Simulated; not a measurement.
**Charge state +1 of V_Zn in ZnO (P6_3mc)**

One charge state (+1) of a vacancy in ZnO (P6_3mc), run in a cell of 72 host atoms with 1 Zn taken out.

Calculated with an electronic-structure code; plane-wave PAW DFT, r2SCAN; relaxation and single points of a defect supercell at fixed charge in a uniform background.

### Step 1. Set-up

The cell holds 71 atoms: 35 Zn and 36 O. Cell: a = 9.414 Å, b = 9.414 Å, c = 10.112 Å, α = 90.0°, β = 90.0°, γ = 120.0°. It derives from ZnO (space group P6_3mc). Nearest the centre at fractional (0.444, 0.556, 0.500): O11 at 1.91 Å, O42 at 1.91 Å, O35 at 1.91 Å, O39 at 1.92 Å, Zn44 at 3.11 Å, Zn13 at 3.11 Å, Zn37 at 3.11 Å, Zn9 at 3.11 Å. The cell carries charge +1.

Structure file:

```xyz
71
Lattice="9.4135 0.0000 0.0000 -4.7068 8.1524 0.0000 0.0000 0.0000 10.1117" Properties=species:S:1:pos:R:3 pbc="T T T"
Zn    1.5689    0.9058    2.5300
Zn    0.0000    1.8116    0.0021
O     1.5689    0.9058    4.4486
O     0.0000    1.8116    1.9207
Zn    1.5689    0.9058    7.5859
Zn    0.0000    1.8116    5.0580
O     1.5689    0.9058    9.5044
O     0.0000    1.8116    6.9765
Zn    0.0000    3.6233    2.5300
Zn   -1.5689    4.5291    0.0021
O     0.0000    3.6233    4.4486
O    -1.5689    4.5291    1.9207
Zn    0.0000    3.6233    7.5859
Zn   -1.5689    4.5291    5.0580
O     0.0000    3.6233    9.5044
O    -1.5689    4.5291    6.9765
Zn   -1.5689    6.3407    2.5300
Zn   -3.1378    7.2466    0.0021
O    -1.5689    6.3407    4.4486
O    -3.1378    7.2466    1.9207
Zn   -1.5689    6.3407    7.5859
Zn   -3.1378    7.2466    5.0580
O    -1.5689    6.3407    9.5044
O    -3.1378    7.2466    6.9765
Zn    4.7068    0.9058    2.5300
Zn    3.1378    1.8116    0.0021
O     4.7068    0.9058    4.4486
O     3.1378    1.8116    1.9207
Zn    4.7068    0.9058    7.5859
Zn    3.1378    1.8116    5.0580
O     4.7068    0.9058    9.5044
O     3.1378    1.8116    6.9765
Zn    3.1378    3.6233    2.5300
Zn    1.5689    4.5291    0.0021
O     3.1378    3.6233    4.4486
O     1.5689    4.5291    1.9207
Zn    3.1378    3.6233    7.5859
O     3.1378    3.6233    9.5044
O     1.5689    4.5291    6.9765
Zn    1.5689    6.3407    2.5300
Zn    0.0000    7.2466    0.0021
O     1.5689    6.3407    4.4486
O     0.0000    7.2466    1.9207
Zn    1.5689    6.3407    7.5859
Zn    0.0000    7.2466    5.0580
O     1.5689    6.3407    9.5044
O     0.0000    7.2466    6.9765
Zn    7.8446    0.9058    2.5300
Zn    6.2757    1.8116    0.0021
O     7.8446    0.9058    4.4486
O     6.2757    1.8116    1.9207
Zn    7.8446    0.9058    7.5859
Zn    6.2757    1.8116    5.0580
O     7.8446    0.9058    9.5044
O     6.2757    1.8116    6.9765
Zn    6.2757    3.6233    2.5300
Zn    4.7068    4.5291    0.0021
O     6.2757    3.6233    4.4486
O     4.7068    4.5291    1.9207
Zn    6.2757    3.6233    7.5859
Zn    4.7068    4.5291    5.0580
O     6.2757    3.6233    9.5044
O     4.7068    4.5291    6.9765
Zn    4.7068    6.3407    2.5300
Zn    3.1378    7.2466    0.0021
O     4.7068    6.3407    4.4486
O     3.1378    7.2466    1.9207
Zn    4.7068    6.3407    7.5859
Zn    3.1378    7.2466    5.0580
O     4.7068    6.3407    9.5044
O     3.1378    7.2466    6.9765
```

Screening for the image-charge correction: ε∞ = (5.30, 5.30, 5.34), ε0 = (10.07, 10.07, 10.93), from a response run on this crystal (DFPT, PBEsol) at that run's own cell.

The relaxed host is scaled by −3.0 % along all axes; the dielectric constants are those of the unstrained host.

The cell's shortest repeat is 9.4 Å.

The run is spin-polarised, with the moment locked to 1 μB.

### Step 2. Geometry, r2SCAN

Random displacements of about 0.05 Å break the site symmetry at the start, so that the relaxation can reach a distorted minimum if there is one. Forces are taken at one point at (¼, ¼, ¼). The cell holds 1 electron fewer than the neutral one, with a uniform background that keeps it neutral on the whole. The electron count is odd, so at least one spin is unpaired; this run locks the moment at 1 μB.

The input, qp1_M1.relax/input.yaml:

```yaml
crystal:
  lattice:
    - [3.13784863, 0.0, 0.0]
    - [-1.56892431, 2.71745663, 0.0]
    - [0.0, 0.0, 5.05584225]
  atoms:
    - { symbol: Zn, position: [0.66666667, 0.33333333, 0.50041752] }
    - { symbol: Zn, position: [0.33333333, 0.66666667, 0.00041752] }
    - { symbol: O, position: [0.66666667, 0.33333333, 0.87989248] }
    - { symbol: O, position: [0.33333333, 0.66666667, 0.37989248] }
  supercell: [3, 3, 2]
  defects: [{ vacancy: 37 }]
total_charge: 1
basis:
  ecutwfc: 500
  xc_grid: 2
hamiltonian:
  xc: r2scan
  pseudopotentials: { kind: paw, paw: { folder: soft_1 } }
kpoints:
  mp_grid: { grid: [1, 1, 1], shift: [0.25, 0.25, 0.25] }
magnetization:
  spin_polarized: true
  initial_magnetization: 1
  spin_locking: { lock_magnetization: hard }
scf:
  occupations: { method: fixed }
  max_iter: 100
output:
  forces: true
  charged_corrections: { epsilon: [5.3, 5.3, 5.34], static_epsilon: [10.07, 10.07, 10.93] }
relax:
  f_tol: 0.02
  max_steps: 80
  random_displacement: { amplitude: 0.05, seed: 401 }
checkpoint:
  write: "../qp1_M1.relax.run"
  compress: false
  write_wavefunctions: true
  write_every: 100000
```

Launch:

```console
$ dft run input.yaml --threads 4 --pin off --max-ram 15073MiB --backend cpu --events-out ev --progress --plain --runs-dir out
```

Numbers of over 12 decimals in the logs are rounded to 6 here.

The log of the run:

```text
[... repeated set-up lines and file paths are left out, and long positions are rounded to six places ...]
Warning: This run holds its total moment fixed (magnetization.spin_locking.lock_magnetization: hard) and mixes its density by anderson or broyden (scf.mixing.algorithm, typed or taken by auto). [...]
Engine: dft, aarch64-unknown-linux-gnu
Pseudopotentials: kind: paw
Pseudopotential: Zn, paw, valence charge 12, recommended cutoff 500 eV (meta_gga), soft_1/Zn.paw
Pseudopotential: O, paw, valence charge 6, recommended cutoff 500 eV (meta_gga), soft_1/O.paw
Functional definition: r2SCAN
  parameter k0 = 0.174
  parameter k1 = 0.065
  parameter a1 = 4.9479
  exchange = r2scan_x(k0 = k0, k1 = k1, a1 = a1)
  correlation = r2scan_c
Crystal: 71 atoms, lattice volume = 775.998 Å³
Basis set: ecut = 500 eV, 19669 PW (Γ), exchange–correlation on 144×144×150 points (8 copies of the dense FFT grid, shifted against one another)
Bands: 389, of which v1, the nominal top of the filled ones, is band 318 counted from 1 (317 counted from 0)
Symmetry: 1 space group operations
k-points: 1
Non-local potential: Zn, projectors of the file, l = 0: 2, l = 1: 2, l = 2: 3, l = 3: 1
Non-local potential: O, projectors of the file, l = 0: 2, l = 1: 2, l = 2: 1
PAW form: soft (Blöchl's): semilocal exchange-correlation on the pseudo side does not see the compensation charge
PAW frozen core: Zn, regenerated for the run's functional (the file was generated under x = pbe(κ = 0.804, μ = 0.219515), c = pbe(β = 0.066725))
PAW frozen core: O, regenerated for the run's functional (the file was generated under x = pbe(κ = 0.804, μ = 0.219515), c = pbe(β = 0.066725))
PAW one-centre angular grid: Zn, 590 points (default); XC on 160 Gauss nodes
PAW one-centre angular grid: O, 302 points (default); XC on 160 Gauss nodes
Initial density: superposition of atomic densities (chi_scale 0.1, normalization cell, long waves kept (reshape's long-wave potential 0.39 eV rms))
Starting moments: Σ|m| = 1 μB on 71 of 71 sites
Initial wavefunctions: pseudopotential atomic-orbital guess
Functional: x = r2scan, c = r2scan; τ floored in thin density (d = 2e-4 eV/Å³)
SCF iter   1: F=—  HF=-136910.245393 eV  |F-HF|=—  |Δ(HF+E_count)|=         —  Δρ=7.20e-2 (↑6.81e-2 ↓7.20e-2)  dr2=8.93e1  dr2_τ=6.18e-1  dr2_m=3.35e-1  M=1.000 μB ∫|m|=1.078 μB  β_m=1.20  ethr=3.10e-3  ⟨swp⟩=5.0  Hψ=2842  notcnv=0  defer=138
preconditioner: auto → Resta (q_TF=auto, 2.639 Å⁻¹)  ε∞=5.6  [insulator: Δε(μ)=0.145 eV  Ē_g=15.578 eV  n_scr=236 (ndim 8)  ℏωp=33.6 eV  f_vac=0.005  ε∞_Penn≈5.6]
spin=Collinear: Resta preconditioning applied to the charge; magnetization (m = ρ↑ − ρ↓) channel mixes plain (no charge-response kernel on spin).
SCF iter   2: F=—  HF=-136892.105436 eV  |F-HF|=—  |Δ(HF+E_count)|=    1.81e1  Δρ=3.94e-2 (↑3.78e-2 ↓3.94e-2)  dr2=3.39e1  dr2_τ=2.48e-1  dr2_m=9.22e-2  M=1.000 μB ∫|m|=1.423 μB  β_m=1.20  ethr=3.10e-3  ⟨swp⟩=2.5  Hψ=1427  notcnv=0  defer=136  κ⁻¹=1.0e0(r=1)
SCF iter   3: F=—  HF=-136890.119402 eV  |F-HF|=—  |Δ(HF+E_count)|=    1.99e0  Δρ=2.45e-2 (↑2.30e-2 ↓2.45e-2)  dr2=1.58e1  dr2_τ=2.79e-1  dr2_m=7.09e-2  M=1.000 μB ∫|m|=1.234 μB  β_m=1.20  ethr=3.10e-3  ⟨swp⟩=2.0  Hψ=1420  notcnv=0  defer=139  κ⁻¹=4.8e-1(r=2)
SCF iter   4: F=—  HF=-136889.117823 eV  |F-HF|=—  |Δ(HF+E_count)|=    1.00e0  Δρ=1.39e-2 (↑1.22e-2 ↓1.39e-2)  dr2=5.05e0  dr2_τ=6.18e-2  dr2_m=9.67e-2  M=1.000 μB ∫|m|=1.338 μB  β_m=1.20  ethr=2.49e-3  ⟨swp⟩=2.0  Hψ=943  notcnv=0  defer=139  κ⁻¹=8.2e-2(r=3)
SCF iter   5: F=—  HF=-136888.863809 eV  |F-HF|=—  |Δ(HF+E_count)|=   2.54e-1  Δρ=1.18e-2 (↑8.95e-3 ↓1.18e-2)  dr2=3.08e0  dr2_τ=3.03e-2  dr2_m=8.85e-2  M=1.000 μB ∫|m|=1.335 μB  β_m=1.20  ethr=7.95e-4  ⟨swp⟩=2.0  Hψ=1454  notcnv=0  defer=139  κ⁻¹=1.5e-2(r=4)
SCF iter   6: F=—  HF=-136888.785511 eV  |F-HF|=—  |Δ(HF+E_count)|=   7.83e-2  Δρ=6.36e-3 (↑6.36e-3 ↓6.32e-3)  dr2=1.13e0  dr2_τ=1.04e-2  dr2_m=1.48e-2  M=1.000 μB ∫|m|=1.562 μB  β_m=1.20  ethr=4.85e-4  ⟨swp⟩=2.0  Hψ=1226  notcnv=0  defer=139  κ⁻¹=9.2e-3(r=5)
SCF iter   7: F=—  HF=-136888.991674 eV  |F-HF|=—  |Δ(HF+E_count)|=   2.06e-1  Δρ=6.45e-3 (↑4.67e-3 ↓6.45e-3)  dr2=7.26e-1  dr2_τ=1.37e-2  dr2_m=5.37e-2  M=1.000 μB ∫|m|=1.921 μB  β_m=1.20  ethr=1.78e-4  ⟨swp⟩=2.5  Hψ=1226  notcnv=0  defer=139  κ⁻¹=5.6e-3(r=6)
SCF iter   8: F=—  HF=-136889.017051 eV  |F-HF|=—  |Δ(HF+E_count)|=   2.54e-2  Δρ=4.13e-3 (↑3.35e-3 ↓4.13e-3)  dr2=2.85e-1  dr2_τ=3.44e-3  dr2_m=1.13e-2  M=1.000 μB ∫|m|=2.045 μB  β_m=1.20  ethr=1.14e-4  ⟨swp⟩=2.0  Hψ=1423  notcnv=0  defer=139  κ⁻¹=6.7e-4(r=7)
SCF iter   9: F=—  HF=-136889.155240 eV  |F-HF|=—  |Δ(HF+E_count)|=   1.38e-1  Δρ=3.87e-3 (↑2.98e-3 ↓3.87e-3)  dr2=3.86e-1  dr2_τ=3.62e-3  dr2_m=1.34e-2  M=1.000 μB ∫|m|=2.287 μB  β_m=1.20  ethr=4.48e-5  ⟨swp⟩=3.0  Hψ=1232  notcnv=0  defer=139  κ⁻¹=5.1e-4(r=8)
SCF iter  10: F=—  HF=-136889.161041 eV  |F-HF|=—  |Δ(HF+E_count)|=   5.80e-3  Δρ=2.46e-3 (↑1.93e-3 ↓2.46e-3)  dr2=1.50e-1  dr2_τ=1.42e-3  dr2_m=7.60e-3  M=1.000 μB ∫|m|=2.342 μB  β_m=1.20  ethr=4.48e-5  ⟨swp⟩=2.0  Hψ=1224  notcnv=0  defer=139  κ⁻¹=4.0e-4(r=8)
SCF iter  11: F=—  HF=-136889.170153 eV  |F-HF|=—  |Δ(HF+E_count)|=   9.11e-3  Δρ=1.48e-3 (↑1.15e-3 ↓1.48e-3)  dr2=2.68e-2  dr2_τ=6.36e-4  dr2_m=5.87e-3  M=1.000 μB ∫|m|=2.361 μB  β_m=1.20  ethr=2.37e-5  ⟨swp⟩=2.0  Hψ=1226  notcnv=0  defer=139  κ⁻¹=3.8e-4(r=8)
SCF iter  12: F=—  HF=-136889.179844 eV  |F-HF|=—  |Δ(HF+E_count)|=   9.69e-3  Δρ=2.15e-3 (↑5.64e-4 ↓2.15e-3)  dr2=6.03e-2  dr2_τ=9.63e-4  dr2_m=6.00e-3  M=1.000 μB ∫|m|=2.337 μB  β_m=1.20  ethr=4.22e-6  ⟨swp⟩=2.5  Hψ=1227  notcnv=0  defer=139  κ⁻¹=7.5e-4(r=8)
SCF iter  13: F=—  HF=-136889.179539 eV  |F-HF|=—  |Δ(HF+E_count)|=   3.05e-4  Δρ=1.16e-3 (↑6.33e-4 ↓1.16e-3)  dr2=2.07e-2  dr2_τ=2.29e-4  dr2_m=1.18e-3  M=1.000 μB ∫|m|=2.328 μB  β_m=1.20  ethr=4.22e-6  ⟨swp⟩=2.0  Hψ=1225  notcnv=0  defer=139  κ⁻¹=5.6e-4(r=8)
SCF iter  14: F=—  HF=-136889.179710 eV  |F-HF|=—  |Δ(HF+E_count)|=   1.71e-4  Δρ=4.58e-4 (↑3.97e-4 ↓4.58e-4)  dr2=2.85e-3  dr2_τ=5.80e-5  dr2_m=2.82e-4  M=1.000 μB ∫|m|=2.358 μB  β_m=1.20  ethr=3.26e-6  ⟨swp⟩=2.0  Hψ=1223  notcnv=0  defer=139  κ⁻¹=2.8e-4(r=8)
SCF iter  15: F=—  HF=-136889.179318 eV  |F-HF|=—  |Δ(HF+E_count)|=   3.92e-4  Δρ=2.66e-4 (↑2.06e-4 ↓2.66e-4)  dr2=8.45e-4  dr2_τ=1.18e-5  dr2_m=7.93e-5  M=1.000 μB ∫|m|=2.381 μB  β_m=1.20  ethr=4.49e-7  ⟨swp⟩=2.0  Hψ=1353  notcnv=0  defer=131  κ⁻¹=2.9e-4(r=8)
[...]
SCF iter   5: F=—  HF=-136890.981764 eV  |F-HF|=—  |Δ(HF+E_count)|=   1.72e-6  Δρ=2.52e-5 (↑1.42e-5 ↓2.52e-5)  dr2=7.21e-6  dr2_τ=1.90e-7  dr2_m=1.02e-6  M=1.000 μB ∫|m|=2.104 μB  β_m=1.20  ethr=4.40e-9  ⟨swp⟩=2.0  Hψ=1219  notcnv=0  defer=128  κ⁻¹=3.2e-3(r=4)
SCF iter   6: F=—  HF=-136890.981765 eV  |F-HF|=—  |Δ(HF+E_count)|=   8.89e-7  Δρ=6.68e-6 (↑6.48e-6 ↓6.68e-6)  dr2=9.46e-7  dr2_τ=1.47e-8  dr2_m=1.53e-8  M=1.000 μB ∫|m|=2.104 μB  β_m=1.20  ethr=1.13e-9  ⟨swp⟩=2.0  Hψ=1248  notcnv=0  defer=128  κ⁻¹=9.6e-4(r=5)
SCF iter   7: F=—  HF=-136890.981765 eV  |F-HF|=—  |Δ(HF+E_count)|=   3.79e-7  Δρ=4.97e-6 (↑4.19e-6 ↓4.97e-6)  dr2=5.50e-7  dr2_τ=5.89e-9  dr2_m=1.30e-8  M=1.000 μB ∫|m|=2.104 μB  β_m=1.20  ethr=1.49e-10  ⟨swp⟩=2.0  Hψ=930  notcnv=0  defer=128  κ⁻¹=1.0e-4(r=6)
SCF iter   8: F=—  HF=-136890.981765 eV  |F-HF|=—  |Δ(HF+E_count)|=   1.57e-7  Δρ=2.54e-6 (↑2.35e-6 ↓2.54e-6)  dr2=1.71e-7  dr2_τ=2.00e-9  dr2_m=3.53e-9  M=1.000 μB ∫|m|=2.104 μB  β_m=1.20  ethr=8.65e-11  ⟨swp⟩=2.0  Hψ=940  notcnv=0  defer=128  κ⁻¹=5.7e-5(r=7)
SCF iter   9: F=—  HF=-136890.981765 eV  |F-HF|=—  |Δ(HF+E_count)|=   3.98e-8  Δρ=1.19e-6 (↑9.02e-7 ↓1.19e-6)  dr2=3.01e-8  dr2_τ=5.14e-10  dr2_m=2.04e-9  M=1.000 μB ∫|m|=2.104 μB  β_m=1.20  ethr=1.57e-11  ⟨swp⟩=3.0  Hψ=1992  notcnv=0  κ⁻¹=3.2e-5(r=8)
SCF iter  10: F=-136890.981765 eV  HF=-136890.981765 eV  |F-HF|=5.24e-9  |Δ(HF+E_count)|=   1.75e-9  Δρ=7.47e-7 (↑6.75e-7 ↓7.47e-7)  dr2=9.91e-9  dr2_τ=1.39e-10  dr2_m=4.36e-10  M=1.000 μB ∫|m|=2.104 μB  ethr=4.75e-12  ⟨swp⟩=2.5  Hψ=1423  notcnv=0
SCF 9 converged in 10 iterations: F = -136890.981765 eV  dr2 = 9.91e-9
relax step   9: F+E_penalty+E_count = -136890.98176535 eV  Δ(F+E_penalty+E_count) = -2.227e-4 eV  max|allowed force component| = 2.525e-3 eV/Å  Δτ_max = 0.0031 Å  (10 SCF iters, accepted)
NSCF: frozen V_eff on 1 k-points
the band table was solved once a step of the walk had ended and its energy, with any forces and stress, was formed, with the checks that follow a solve (3035 applications of the Hamiltonian). They found nothing against the state; [...]
iter 1 solved again at ethr=1.54e-12 eV; its pass at ethr=3.10e-3 eV (dr2=9.79e-9 eV) is discarded
SCF iter   1: F=—  HF=-136890.981765 eV  |F-HF|=—  |Δ(HF+E_count)|=         —  Δρ=7.45e-7 (↑6.72e-7 ↓7.45e-7)  dr2=9.83e-9  dr2_τ=1.39e-10  dr2_m=4.36e-10  M=1.000 μB ∫|m|=2.104 μB  β_m=1.20  ethr=1.54e-12  ⟨swp⟩=2.0  Hψ=2785  notcnv=0
SCF iter   2: F=-136890.981765 eV  HF=-136890.981765 eV  |F-HF|=3.70e-9  |Δ(HF+E_count)|=   4.45e-9  Δρ=5.00e-7 (↑4.74e-7 ↓5.00e-7)  dr2=5.06e-9  dr2_τ=4.11e-11  dr2_m=2.11e-11  M=1.000 μB ∫|m|=2.104 μB  ethr=1.54e-12  ⟨swp⟩=2.0  Hψ=1421  notcnv=0
SCF 10 converged in 2 iterations: F = -136890.981765 eV  dr2 = 5.06e-9
NSCF: frozen V_eff on 1 k-points
the band table was solved once a step of the walk had ended and its energy, with any forces and stress, was formed, with the checks that follow a solve (2226 applications of the Hamiltonian). They found nothing against the state; [...]
SCF converged after 2 iterations
Stability not checked: this state was not tested for a lower state beside it, because the mixer in use, unlike msr1, does not test its closes by its own steps (another_mixer; see scf.mixing.algorithm and scf.lower_state_search)
Magnetization: 1.0000 μB (318.0000 up, 317.0000 down)
Absolute magnetization: 2.2039 μB (∫|ρ↑−ρ↓|, with the PAW one-centre terms)
Spin contamination: 0.5305 ħ² per cell (⟨S²⟩ above its minimum at these occupations)
Per-site moments (μB) at R_I (Å): [(-0.00381555, 0.790078), (-0.00353138, 0.790596), (-0.00843867, 0.787264), [... 68 left out ...]
Free energy (F): -136890.981765 eV
Harris-Foulkes:  -136890.981765 eV  (|F-HF|=3.70e-9)
Internal energy: -136890.981765 eV  (E = F + TS)
E sigma→0 (E₀):  -136890.981765 eV
Fermi energy:    7.671688 (↑ 7.630812, ↓ 7.671688) eV
--- Per-component energies (eV) ---
  E_band       = 1285.131287
  E_kinetic    = 11268.395281
  E_local      = -76715.855580  (includes V_loc(G=0)·N_el)
  E_nonlocal   = 30962.172170
  E_hartree    = 28955.246627
  E_xc         = -4997.062408
  E_vxc        = -5465.223687  (∫ρ·V_xc dr)
  E_paw        = -73072.031005  (= ΣΔE_a)
  E_vpaw       = -16996.474291  (= ΣTr[D̂ρ^β])
  E_aug_tail   = 0.011318  (compensation charges beyond the density's cutoff)
  E_vtau       = 321.612544  (kinetic-family band-sum trace: ∫τ·v_τ [+ j·A + Jᵃ·Aᵃ] dr)
  E_ewald      = -53284.316697
  E_core_change = -7.541471  (= ΣΔE_core)
  E_smearing   = -0.000000  (= −TS)
  E_closure    = -0.000000  (closes the sum)
  E_deformation_potential = 15.177935  (in the stress; not in F)
  Σ components = -136890.981765   (vs F -136890.981765, Δ=0.00e0)
--- Forces (eV/Å), atoms counted from 1 ---
  atom   1  Zn     0.00032701     0.00049967     0.00141552
  atom   2  Zn     0.00057432     0.00063958    -0.00150127
  [... 6 atoms left out ...]
  atom   9  Zn     0.00017077     0.00150766    -0.00047274
  [... 1 atom left out ...]
  atom  11  O     -0.00064161     0.00034085    -0.00072704
  [... 1 atom left out ...]
  atom  13  Zn     0.00253010    -0.00041039     0.00004774
  [... 19 atoms left out ...]
  atom  33  Zn    -0.00029735     0.00034468     0.00071804
  [... 1 atom left out ...]
  atom  35  O     -0.00022756     0.00014576    -0.00086746
  [... 1 atom left out ...]
  atom  37  Zn    -0.00116167     0.00006890    -0.00017514
  [... 1 atom left out ...]
  atom  39  O     -0.00146617    -0.00184907     0.00035737
  atom  40  Zn    -0.00179542    -0.00034866     0.00069304
  [... 1 atom left out ...]
  atom  42  O     -0.00163369     0.00027894    -0.00149263
  [... 1 atom left out ...]
  atom  44  Zn     0.00138749    -0.00016978     0.00071231
  [... 27 atoms left out ...]
  max |Σ_I F_I| component: 1.27e-2 eV/Å
--- Charged-cell corrections in eV (Makov–Payne, q = +1.000 e, ε = [10.070, 10.070, 10.930]) ---
  F (periodic)     = -136890.981765  (uncorrected; the corrections below are reported, never added to it)
  E_corr1          = +0.215785  (monopole, q²α_M/2ε̄L, of the cell on which ε is isotropic)
  F Makov-Payne    = -136890.765981  (F + E_corr1; no measured alignment; for a localised charge, not one spread in a band: unchecked)
  no potential alignment in this run, which stands beside a crystal: run the host's input off dft write-host-input, and read the two finished runs by dft place-levels (neither reads a slab, a wire or a sheet, whose cell leaves a vacuum)
--- Band table (eV) ---
  k-point 0 ↑: bands = ["-11.7587", "-11.6265", "-11.6054", "-11.5359", [... 381 left out ...] "19.1005", "19.2098", "19.3096", "19.3290"]
  k-point 0 ↓: bands = ["-11.7472", "-11.6180", "-11.5780", "-11.5257", [... 381 left out ...] "19.1061", "19.2291", "19.3123", "19.3320"]
--- Relaxed structure (9 steps of the walk, 9 accepted, 0 SCFs on fresh bases) ---
  F+E_penalty+E_count = -136890.98176535 eV   max|allowed force component| = 2.525e-3 eV/Å
  atoms:
    - { symbol: Zn, position: [0.221929, 0.112282, 0.249179] }
    - { symbol: Zn, position: [0.112167, 0.226058, -0.000266] }
    [... 6 atoms left out ...]
    - { symbol: Zn, position: [0.227411, 0.447436, 0.259350] }
    [... 1 atom left out ...]
    - { symbol: O, position: [0.221609, 0.443890, 0.443564] }
    [... 1 atom left out ...]
    - { symbol: Zn, position: [0.228684, 0.447595, 0.737098] }
    [... 19 atoms left out ...]
    - { symbol: Zn, position: [0.550487, 0.447869, 0.259021] }
    [... 1 atom left out ...]
    - { symbol: O, position: [0.555513, 0.443725, 0.443476] }
    [... 1 atom left out ...]
    - { symbol: Zn, position: [0.554200, 0.447698, 0.739662] }
    [... 1 atom left out ...]
    - { symbol: O, position: [0.446745, 0.557156, 0.681292] }
    - { symbol: Zn, position: [0.549718, 0.768132, 0.258652] }
    [... 1 atom left out ...]
    - { symbol: O, position: [0.552696, 0.773468, 0.443397] }
    [... 1 atom left out ...]
    - { symbol: Zn, position: [0.553683, 0.773299, 0.741741] }
    [... 27 atoms left out ...]
```

Wall time 11 min (4 threads of Arm Neoverse V2, shared host); peak memory 4.6 GiB.

Step by step:

```csv
step,energy less that of the first step (eV),largest force component (eV/Å)
1,0.0000,1.4738
2,-1.0351,0.8937
3,-1.7606,0.3536
4,-1.7956,0.0998
5,-1.7970,0.0478
6,-1.7986,0.0432
7,-1.7992,0.0226
8,-1.7995,0.0210
9,-1.7998,0.0025
```

The atoms that moved most (Å, from the sites as typed, ahead of the random displacement, the mean shift of all atoms taken out):

```csv
atom,dx,dy,dz,length
Zn13,0.048,0.028,-0.136,0.147
Zn37,-0.026,0.029,-0.110,0.117
Zn40,-0.008,-0.076,0.082,0.112
Zn33,-0.062,0.030,0.086,0.110
O15,0.000,0.004,-0.105,0.106
Zn9,0.037,0.027,0.089,0.100
Zn44,0.005,-0.034,-0.089,0.096
O39,0.016,0.015,-0.091,0.094
```

The largest force component ends at 0.0025 eV/Å, within the tolerance of 0.02 eV/Å. The energy fell by 1.80 eV, counted from the randomly displaced start.

The atoms nearest to the centre after the run:

```
atom  distance (Å)
 O39         1.831
 O42         1.867
 O11         1.905
 O35         1.906
Zn13         2.972
Zn40         2.995
Zn33         2.997
Zn37         3.002
 Zn9         3.010
Zn44         3.019
```

(Part 1 of 2 ends here.)

[Logs are printed without paths, hosts, clocks, repeated set-up lines and the standing remarks that a program may print on its own settings, such as how far it seeks lower states.]

[Hosts, paths, dates, database ids (printed as entryN), source tags and the programs' standing remarks are cut or masked in the printed files.]

[A defect's name tells the site on which it was built; relaxed atoms can leave that site.]

[For some hosts the program warned that the k-mesh of the response run may be too coarse for force constants and the static dielectric constant; such warnings are not shown here.]
